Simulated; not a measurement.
# V_C in SiC (F-43m), charge +2, part 2 of 2

How does the lattice of SiC (F-43m) respond to V_C at charge +2, and which states lie at the filling edge? The model is a cell of 96 host atoms with 1 C taken out.

Plane-wave PAW DFT, r2SCAN; relaxation and single points of a defect supercell at fixed charge in a uniform background.

So far: Set-up; Relaxation, r2SCAN.

## 3. Single point

Level of this step: plane-wave PAW DFT, r2SCAN; single point of a charged defect supercell on the structure relaxed with r2SCAN; PAW set soft_1.

Defect states can disperse in a cell of this size, so the energy is taken again at a 2×2×2 shifted mesh, on the relaxed structure. This run also reports how far each state near the gap is spread.

The sampling is now a 2×2×2 shifted mesh.

Contents of qp2.point/input.yaml:

```yaml
crystal:
  checkpoint: "../qp2.relax.run"
  host: checkpoint
total_charge: 2
basis:
  ecutwfc: 500
  xc_grid: 2
hamiltonian:
  xc: r2scan
  pseudopotentials: { kind: paw, paw: { folder: soft_1 } }
kpoints:
  mp_grid: { grid: [2, 2, 2], shift: [0.5, 0.5, 0.5] }
scf:
  occupations: { method: fermi_dirac, width: 0.01 }
  max_iter: 100
output:
  forces: true
  eigenvalues: true
  charged_corrections:
    epsilon: 7.06
    static_epsilon: 10.43
    defect_position: [0.416667, 0.5625, 0.5625]
  eigenstates: { localisation: true }
  populations: true
checkpoint:
  read: "../qp2.relax.run"
  write: "../qp2.point.run"
  compress: false
  write_wavefunctions: false
  write_every: 100000
```

On the command line:

```sh
dft run input.yaml --threads 4 --pin off --max-ram 15073MiB --backend cpu --events-out ev --progress --plain --runs-dir out
```

Numbers of over 12 decimals in the logs are rounded to 6 here.

Output:

```text
[...]
crystal.checkpoint: the structure is that of <dir>, a `relax` run, at its step 5: its result, under r2scan at a charge of 2 e; 95 atoms read, 0 with a starting moment; crystal.structure_sha256 for this input is
[...]
Crystal: 95 atoms, lattice volume = 992.252 Å³
Basis set: ecut = 500 eV, 25191 PW (Γ), exchange–correlation on 144×180×180 points (8 copies of the dense FFT grid, shifted against one another)
Bands: 284, of which v1, the nominal top of the filled ones, is band 189 counted from 1 (188 counted from 0)
Symmetry: 1 space group operations
[...]
k-points: 4 of 8 (time reversal used)
[...]
SCF iter   6: F=-42549.396863 eV  HF=-42549.396863 eV  |F-HF|=4.39e-9  |Δ(HF+E_count)|=   2.94e-7  Δρ=1.34e-6  dr2=2.11e-8  dr2_τ=2.08e-9  ethr=2.65e-11  ⟨swp⟩=11.5  Hψ=6100  notcnv=0
SCF 1 converged in 6 iterations: F = -42549.396863 eV  dr2 = 2.11e-8
[...]
SCF converged after 6 iterations
Free energy (F): -42549.396863 eV
[...]
Internal energy: -42549.396863 eV  (E = F + TS)
E sigma→0 (E₀):  -42549.396863 eV
Fermi energy:    10.239082 eV
[...]
--- Forces (eV/Å), atoms counted from 1 ---
  atom   1  Si     0.06056459    -0.00936894    -0.00969207
  atom   2  C     -0.04976672     0.00124629     0.00160138
  [... 21 atoms left out ...]
  atom  24  C     -0.03725961    -0.01651842    -0.03643403
  [... 21 atoms left out ...]
  atom  46  C      0.01772675    -0.09568892    -0.04092948
  [... 6 atoms left out ...]
  atom  53  Si    -0.03987653    -0.06655737    -0.06685839
  atom  54  Si     0.05619456     0.04500095    -0.06243117
  atom  55  C     -0.05529966     0.09032371     0.09818607
  [... 4 atoms left out ...]
  atom  60  Si     0.05169333    -0.05736440     0.04166937
  [... 16 atoms left out ...]
  atom  77  C     -0.02777128     0.04254030     0.04153333
  [... 5 atoms left out ...]
  atom  83  C     -0.03079448     0.04323598     0.04484893
  atom  84  Si    -0.03179997     0.02271582     0.02064197
  atom  85  C     -0.04811388     0.04566134     0.04512167
  [... 10 atoms left out ...]
  max |Σ_I F_I| component: 1.97e-2 eV/Å
--- Charged-cell corrections in eV (Makov–Payne, q = +2.000 e, ε = 7.060 of the electrons, 10.430 with the ions) ---
[...]
E_corr1          = +1.165192  (monopole, q²α_M/2εL)
  F Makov-Payne    = n/a  (the rows are of the electrons' constant alone; dft place-levels tells what screens the charge)
[...]
--- Band table (eV) ---
[...]
[... further k-points left out ...]
--- Löwdin populations: 95 sites ---
  site symbol       q [e]
     0     Si      2.9335
     1      C      4.9612
  [... 21 atoms left out ...]
    23      C      4.9398
  [... 21 atoms left out ...]
    45      C      4.9368
  [... 6 atoms left out ...]
    52     Si      3.1042
    53     Si      3.0907
    54      C      4.9377
  [... 4 atoms left out ...]
    59     Si      3.0898
  [... 16 atoms left out ...]
    76      C      4.9397
  [... 5 atoms left out ...]
    82      C      4.9397
    83     Si      3.0988
    84      C      4.9348
  [... 10 atoms left out ...]
  spilling = 0.010018 (of n_electrons = 378.000000)
```

Wall time 1.9 min (4 threads of Arm Neoverse V2, shared host); peak memory 6.4 GiB; 7.2 min of CPU time.

Under r2SCAN at a 2×2×2 shifted mesh the largest force component on this structure is 0.10 eV/Å.

From eigenstates.tsv, first k-point; energies on the run's zero. The participation number counts the atoms that a state is spread over, of 95; bands count from 0.

```csv
spin,band,energy (eV),occupation,participation,largest share on,share
both,183,8.649,2.00,60.5,C75,0.04
both,184,8.725,2.00,64.0,C79,0.03
both,185,8.772,2.00,53.8,C65,0.04
both,186,8.896,2.00,63.4,C4,0.03
both,187,9.097,2.00,58.4,C65,0.04
both,188,9.192,2.00,54.6,C73,0.03
both,189,11.387,0.00,23.0,Si84,0.16
both,190,11.458,0.00,21.2,Si53,0.14
both,191,11.673,0.00,27.6,Si53,0.13
both,192,11.736,0.00,9.8,Si60,0.21
both,193,12.412,0.00,90.7,Si13,0.02
```

Under r2SCAN at the first k-point of a 2×2×2 shifted mesh, the highest filled state is spread over 55 of 95 atoms, and the lowest empty one, 2.19 eV above it, is spread over 23 of 95 atoms.

Valence electrons by atom (Löwdin), nearest atoms first, with the excess over far atoms of the same element, which can also hold differences between inequivalent host sites (the log counts sites from 0):

| atom | distance from the centre (Å) | electrons | excess |
| --- | --- | --- | --- |
| Si84 | 2.00 | 3.099 | 0.166 |
| Si53 | 2.01 | 3.104 | 0.172 |
| Si54 | 2.01 | 3.091 | 0.158 |
| Si60 | 2.02 | 3.090 | 0.157 |
| C77 | 3.06 | 4.940 | -0.020 |
| C85 | 3.06 | 4.935 | -0.025 |
| C83 | 3.06 | 4.940 | -0.020 |
| C55 | 3.07 | 4.938 | -0.022 |

From the caveats of place-levels on the r2SCAN run of this state at a 2×2×2 shifted mesh, each cut to its opening words:

- charge +2: it parts from the run at its places by a charge that spreads by about 2.7 Å along one vector (1.7 Å or more is wide), by its potential at epsilon 7.06, taken [...]
- charge +2: its alignment with the host at atomic sites is doubtful: the mean over the far sites moves by -0.0820 eV from their farther parts to their nearer, more than [...]

## 4. Outcome

```
charge                                                                 : +2
total moment                                                           : none, the run has no spin polarisation
energy gained in the first finished relaxation of this state as set up : 4.01 eV, from the randomly displaced start
largest displacement from the ideal sites                              : 0.13 Å
atoms nearest to the centre                                            : Si 2.00, Si 2.01, Si 2.01, Si 2.02, C 3.06, C 3.06, C 3.06, C 3.07, C 3.07, C 3.07, C 3.07, C 3.07, C 3.07, C 3.07 Å
highest filled state at the first k-point                              : spread over 55 of 95 atoms
lowest empty state at the first k-point                                : 2.19 eV above it, spread over 23 of 95 atoms
```

What this shows: At charge +2 the cell relaxes by 4.01 eV from its start (a figure that depends in part on that start) in its first finished relaxation; after the last one (r2SCAN) atoms stand up to 0.13 Å from the ideal sites; at the first k-point the highest filled state is spread over 55 of 95 atoms and the lowest empty one lies 2.19 eV above it. place-levels (r2SCAN) holds charge +2 at 0 μB, and puts (+2/+1) at 1.27 eV above the valence top, with a gap of 1.70 eV. The energy fell by 4.011 eV from the randomly displaced start; against the sites as typed, Si60 ends farthest off, by 0.13 Å, once the mean shift is taken out. Against a neutral run at the same places, place-levels reads the difference in charge as wide (2.74 Å where it is widest against the cell, wide from 1.74 Å); the carrier so read can be that of either run. What this leaves open: r2SCAN makes the gap too small and tends to spread out bound carriers.

[Logs are printed without paths, hosts, clocks, repeated set-up lines and the standing remarks that a program may print on its own settings, such as how far it seeks lower states.]

[Hosts, paths, dates, database ids (printed as entryN), source tags and the programs' standing remarks are cut or masked in the printed files.]

[A defect's name tells the site on which it was built; relaxed atoms can leave that site.]

[For some hosts the program warned that the k-mesh of the response run may be too coarse for force constants and the static dielectric constant; such warnings are not shown here.]
